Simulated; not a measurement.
# V_Mg in MgO (Fm-3m), charge +1, part 2 of 2

One charge state (+1) of a vacancy in MgO (Fm-3m), run in a cell of 54 host atoms with 1 Mg taken out.

Plane-wave PAW DFT, r2SCAN; relaxation and single points of a defect supercell at fixed charge in a uniform background.

So far: The structure; Relaxation, r2SCAN.

## Step 3: Single point on the relaxed structure

Level of this step: plane-wave PAW DFT, r2SCAN; single point of a charged defect supercell on the structure relaxed with r2SCAN; PAW set soft_1.

Defect states can disperse in a cell of this size, so the energy is taken again at a 2×2×2 shifted mesh, on the relaxed structure. This run also reports how far each state near the gap is spread, and the spin density at the nuclei.

The sampling is now a 2×2×2 shifted mesh.

Input file qp1_M1.point/input.yaml:

```yaml
crystal:
  checkpoint: "../qp1_M1.relax.run"
  host: checkpoint
total_charge: 1
basis:
  ecutwfc: 500
  xc_grid: 2
hamiltonian:
  xc: r2scan
  pseudopotentials: { kind: paw, paw: { folder: soft_1 } }
kpoints:
  mp_grid: { grid: [2, 2, 2], shift: [0.5, 0.5, 0.5] }
magnetization:
  spin_polarized: true
  initial_magnetization: 1
  spin_locking: { lock_magnetization: hard }
scf:
  occupations: { method: fermi_dirac, width: 0.01 }
  max_iter: 60
output:
  forces: true
  eigenvalues: true
  charged_corrections:
    epsilon: 3.24
    static_epsilon: 10.37
    defect_position: [0.666667, 0.666667, 0.333333]
  eigenstates: { localisation: true }
  populations: true
  efg: {}
checkpoint:
  read: "../qp1_M1.relax.run"
  write: "../qp1_M1.point.run"
  compress: false
  write_wavefunctions: false
  write_every: 100000
```

Started as:

```sh
$ dft run input.yaml --threads 4 --pin off --max-ram 7536MiB --backend cpu --events-out ev --progress --plain --runs-dir out
```

Numbers of over 12 decimals in the logs are rounded to 6 here.

The log of the run:

```text
[...]
crystal.checkpoint: the structure is that of <dir>, a `relax` run, at its step 11: its result, under r2scan at a charge of 1 e; 53 atoms read, 0 with a starting moment; crystal.structure_sha256 for this input is
[...]
Crystal: 53 atoms, lattice volume = 525.742 Å³
Basis set: ecut = 500 eV, 13371 PW (Γ), exchange–correlation on 144×144×144 points (8 copies of the dense FFT grid, shifted against one another)
Bands: 264, of which v1, the nominal top of the filled ones, is band 211 counted from 1 (210 counted from 0)
Symmetry: 1 space group operations
[...]
k-points: 4 of 8 (time reversal used)
[...]
Stability of the state it starts from, as read at its close in the collinear treatment: not read, because the mixer in use, unlike msr1, does not test its closes by its own steps (another_mixer); its run was given moments
Starting moments: Σ|m| = 1 μB on 53 of 53 sites; this step starts from the density that it was given
[...]
SCF iter   1: F=—  HF=-65525.302070 eV  |F-HF|=—  |Δ(HF+E_count)|=         —  Δρ=7.82e-3 (↑5.03e-3 ↓7.82e-3)  dr2=9.21e-1  dr2_τ=9.80e-3  dr2_m=6.07e-2  M=1.000 μB ∫|m|=2.505 μB  β_m=1.20  ethr=2.21e-4  ⟨swp⟩=3.8  Hψ=11384  notcnv=0
[...]
spin=Collinear: Kerker preconditioning applied to the charge; magnetization (m = ρ↑ − ρ↓) channel mixes plain (no charge-response kernel on spin).
SCF iter   2: F=—  HF=-65525.253574 eV  |F-HF|=—  |Δ(HF+E_count)|=   4.85e-2  Δρ=3.01e-3 (↑2.89e-3 ↓3.01e-3)  dr2=2.01e-1  dr2_τ=3.66e-3  dr2_m=8.34e-3  M=1.000 μB ∫|m|=2.429 μB  β_m=1.20  ethr=2.19e-4  ⟨swp⟩=2.0  Hψ=2889  notcnv=0  κ⁻¹=1.0e0(r=1)
[...]
SCF iter  19: F=-65525.266268 eV  HF=-65525.266268 eV  |F-HF|=1.33e-8  |Δ(HF+E_count)|=   2.51e-8  Δρ=1.11e-6 (↑1.11e-6 ↓1.11e-6)  dr2=1.21e-8  dr2_τ=1.49e-10  dr2_m=8.44e-10  M=1.000 μB ∫|m|=2.602 μB  ethr=1.10e-11  ⟨swp⟩=3.1  Hψ=4561  notcnv=0
SCF 1 converged in 19 iterations: F = -65525.266268 eV  dr2 = 1.21e-8
[...]
this state was not tested for a lower state beside it, because the mixer in use, unlike msr1, does not test its closes by its own steps (another_mixer; see scf.mixing.algorithm and scf.lower_state_search)
SCF converged after 19 iterations
Magnetization: 1.0000 μB (211.0000 up, 210.0000 down)
Absolute magnetization: 2.6193 μB (∫|ρ↑−ρ↓|, with the PAW one-centre terms)
[...]
Per-site moments (μB) at R_I (Å): [(-6.849950897575385e-5, 0.830578), (0.099413, 0.881082), (-0.000515736, 0.880276), [... 50 left out ...]
Free energy (F): -65525.266268 eV
[...]
Internal energy: -65525.265309 eV  (E = F + TS)
E sigma→0 (E₀):  -65525.265788 eV
Entropy (-TS):   -0.000959 eV (-0.018 meV/atom)
Fermi energy:    6.650450 (↑ 6.650450, ↓ 6.607786) eV
[...]
--- Forces (eV/Å), atoms counted from 1 ---
  atom   1  Mg     0.05697958    -0.09595797     0.15399649
  atom   2  O      0.00941957     0.00536825    -0.09371409
  [... 10 atoms left out ...]
  atom  13  Mg    -0.20467869     0.04302558    -0.15834421
  [... 7 atoms left out ...]
  atom  21  Mg    -0.05428069    -0.19894545     0.00357491
  [... 6 atoms left out ...]
  atom  28  O     -0.05826188    -0.04560665     0.03216950
  [... 3 atoms left out ...]
  atom  32  O     -0.04488582     0.02036517    -0.04962025
  [... 1 atom left out ...]
  atom  34  O     -0.06553932     0.05156615    -0.01402148
  [... 2 atoms left out ...]
  atom  37  Mg     0.00342930    -0.18937914    -0.04075309
  [... 1 atom left out ...]
  atom  39  Mg     0.04611497    -0.03355051     0.05554990
  [... 4 atoms left out ...]
  atom  44  O      0.03154661    -0.04825579    -0.06139386
  [... 1 atom left out ...]
  atom  46  O      0.05137750     0.08813571     0.05508328
  [... 3 atoms left out ...]
  atom  50  O     -0.01224241     0.05919384    -0.05589208
  [... 3 atoms left out ...]
  max |Σ_I F_I| component: 1.79e-2 eV/Å
--- PAW observables at the nuclei: V_zz in 10²¹ V/m², potentials from the cell's mean, atoms counted from 1 ---
  [... 24 lines on atoms farther from the defect left out ...]
  atom  13  Mg V_zz =    +0.278430   η = 0.5023   by run symmetry: allowed
            electrostatic potential = -1104.489932 V   contact ρ = 7811.218585 e/Å³   contact ρ_s (e/Å³): all electrons -0.037911, valence -0.036518
  [... 14 lines on atoms farther from the defect left out ...]
  atom  21  Mg V_zz =    +0.337137   η = 0.2231   by run symmetry: allowed
[...]
atom  28  O  V_zz =    +7.276603   η = 0.0692   by run symmetry: allowed
[...]
atom  32  O  V_zz =    +7.896810   η = 0.0045   by run symmetry: allowed
[...]
atom  34  O  V_zz =    +1.462221   η = 0.6658   by run symmetry: allowed
[...]
atom  37  Mg V_zz =    +0.337804   η = 0.2353   by run symmetry: allowed
[...]
atom  39  Mg V_zz =    -0.334648   η = 0.7333   by run symmetry: allowed
[...]
atom  44  O  V_zz =    +7.345488   η = 0.0668   by run symmetry: allowed
[...]
atom  46  O  V_zz =    +6.418000   η = 0.0856   by run symmetry: allowed
[...]
atom  50  O  V_zz =    +1.516397   η = 0.6580   by run symmetry: allowed
[...]
--- Charged-cell corrections in eV (Makov–Payne, q = +1.000 e, ε = 3.240 of the electrons, 10.370 with the ions) ---
[...]
E_corr1          = +0.795229  (monopole, q²α_M/2εL)
  F Makov-Payne    = n/a  (the rows are of the electrons' constant alone; dft place-levels tells what screens the charge)
[...]
--- Band table (eV; the first three rows and the last of 8) ---
[...]
[... further k-points left out ...]
--- Löwdin populations: 53 sites ---
  site symbol       q [e]    m [muB]
     0     Mg      8.4373     0.0009
     1      O      7.3426     0.1074
  [... 10 atoms left out ...]
    12     Mg      8.4281    -0.0025
  [... 7 atoms left out ...]
    20     Mg      8.4279    -0.0023
  [... 6 atoms left out ...]
    27      O      7.1963     0.3432
  [... 3 atoms left out ...]
    31      O      7.1842     0.3734
  [... 1 atom left out ...]
    33      O      7.3047    -0.0447
  [... 2 atoms left out ...]
    36     Mg      8.4278    -0.0022
  [... 1 atom left out ...]
    38     Mg      8.4294     0.0001
  [... 4 atoms left out ...]
    43      O      7.1946     0.3458
  [... 1 atom left out ...]
    45      O      7.2110    -0.2805
  [... 3 atoms left out ...]
    49      O      7.3027    -0.0460
  [... 3 atoms left out ...]
  spilling = 0.008275 (of n_electrons = 421.000000)
```

Elapsed: 3.5 min, on 4 threads of Arm Neoverse V1, shared host; peak memory 3.9 GiB.

Under r2SCAN at a 2×2×2 shifted mesh the largest force component on this structure is 0.21 eV/Å, so it isn't at rest in these settings.

States next to the filling edge at the first k-point, on the run's own zero (eigenstates.tsv). The participation number counts the atoms that a state is spread over, of 53; bands count from 0.

| spin | band | energy (eV) | occupation | participation | largest share on | share |
| --- | --- | --- | --- | --- | --- | --- |
| down | 204 | 6.283 | 1.00 | 13.8 | O12 | 0.15 |
| down | 205 | 6.344 | 1.00 | 26.5 | O26 | 0.06 |
| down | 206 | 6.346 | 1.00 | 23.4 | O12 | 0.10 |
| down | 207 | 6.403 | 1.00 | 21.1 | O28 | 0.09 |
| down | 208 | 6.523 | 1.00 | 22.9 | O32 | 0.12 |
| down | 209 | 6.570 | 0.98 | 19.4 | O50 | 0.11 |
| down | 210 | 6.897 | 0.00 | 6.3 | O32 | 0.34 |
| down | 211 | 6.907 | 0.00 | 6.1 | O44 | 0.28 |
| down | 212 | 12.584 | 0.00 | 52.8 | O6 | 0.02 |
| down | 213 | 14.518 | 0.00 | 51.9 | O16 | 0.02 |
| down | 214 | 15.240 | 0.00 | 48.4 | O6 | 0.04 |
| up | 204 | 6.208 | 1.00 | 17.7 | O18 | 0.12 |
| up | 205 | 6.237 | 1.00 | 29.9 | O48 | 0.05 |
| up | 206 | 6.287 | 1.00 | 21.9 | O30 | 0.09 |
| up | 207 | 6.302 | 1.00 | 23.9 | O20 | 0.08 |
| up | 208 | 6.423 | 1.00 | 19.2 | O34 | 0.11 |
| up | 209 | 6.456 | 1.00 | 21.2 | O46 | 0.12 |
| up | 210 | 6.694 | 0.01 | 14.0 | O34 | 0.15 |
| up | 211 | 6.809 | 0.00 | 6.8 | O46 | 0.33 |
| up | 212 | 12.559 | 0.00 | 52.8 | O6 | 0.02 |
| up | 213 | 14.486 | 0.00 | 52.1 | O16 | 0.02 |
| up | 214 | 15.222 | 0.00 | 48.6 | O6 | 0.04 |

Löwdin populations of the atoms near the centre, and their excess over far atoms of the same element, which can also hold differences between inequivalent host sites (the log counts sites from 0):

| atom | distance from the centre (Å) | electrons | excess |
| --- | --- | --- | --- |
| O32 | 2.24 | 7.184 | -0.181 |
| O46 | 2.25 | 7.211 | -0.154 |
| O44 | 2.25 | 7.195 | -0.171 |
| O28 | 2.25 | 7.196 | -0.169 |
| O50 | 2.28 | 7.303 | -0.063 |
| O34 | 2.28 | 7.305 | -0.061 |
| Mg39 | 2.95 | 8.429 | -0.007 |
| Mg37 | 2.96 | 8.428 | -0.008 |

The largest moments in the atoms' spheres: O32 0.33, O44 0.31, O28 0.30, O46 -0.25, O12 0.11, O2 0.10 μB.

From the caveats of place-levels on the r2SCAN run of this state at a 2×2×2 shifted mesh, each cut to its opening words:

- charge +1 (1 μB): it parts from the run at its places by a charge that spreads by about 2.2 Å along one vector (1.3 Å or more is wide), by its potential at epsilon 3.24, taken [...]
- charge +1 (1 μB): a band-filling correction moves a carrier to the host's band edge, which changes its energy by -0.098 eV
- charge +1 (1 μB): its alignment with the host at atomic sites is doubtful: the cell is too small to show whether the defect's potential has decayed: take a larger one
- charge +1 (1 μB): the host's ions (past the first shell or, of a walk that freed a part, those that it held) aren't shown at rest: they stand up to 0.070 Å off their sites, 0.73 [...]
- charge +1 (1 μB): its moments are held at its close (magnetization.spin_locking), by a field of 0.021 eV a Bohr magneton, and its energy and levels are of the state that this [...]
- charge +1 (1 μB): flagged: stability check not made

## Step 4: What came out

- charge: +1
- total moment: 1.00 μB, locked in the input
- energy gained in the first finished relaxation of this state as set up: 1.44 eV, from the randomly displaced start
- largest displacement from the ideal sites: 0.14 Å
- atoms nearest to the centre: O 2.24, O 2.25, O 2.25, O 2.25, O 2.28, O 2.28 Å
- states at the filling edge: highest filled above lowest empty
- largest moment in an atom's sphere: 0.33 μB on O32; 2 others come within a tenth of that

In words: At charge +1 the cell relaxes by 1.44 eV from its start (a figure that depends in part on that start) in its first finished relaxation; after the last one (r2SCAN) atoms stand up to 0.14 Å from the ideal sites. place-levels (r2SCAN) holds charge +1 at 1 μB, and puts (+1/0) at -0.11 eV (with band filling) above the valence top, with a gap of 5.23 eV. The energy fell by 1.437 eV from the randomly displaced start; against the sites as typed, O34 ends farthest off, by 0.14 Å, once the mean shift is taken out. Against a neutral run at the same places, place-levels reads the difference in charge as wide (2.18 Å where it is widest against the cell, wide from 1.28 Å); the carrier so read can be that of either run. Under r2SCAN at a 2×2×2 shifted mesh, the highest filled level lies above the lowest empty one, over k-points or spin channels, under a smearing of 0.01 eV. Under r2SCAN at a 2×2×2 shifted mesh, the place-levels run that reads this state adds a band-filling term of -0.10 eV, which it does where it finds carriers beyond a band edge of the host. Keep in mind: r2SCAN makes the gap too small and tends to spread out bound carriers; force components of up to 0.21 eV/Å remain in a run at the final settings.

[Logs are printed without paths, hosts, clocks, repeated set-up lines and the standing remarks that a program may print on its own settings, such as how far it seeks lower states.]

[Hosts, paths, dates, database ids (printed as entryN), source tags and the programs' standing remarks are cut or masked in the printed files.]

[A defect's name tells the site on which it was built; relaxed atoms can leave that site.]

[For some hosts the program warned that the k-mesh of the response run may be too coarse for force constants and the static dielectric constant; such warnings are not shown here.]
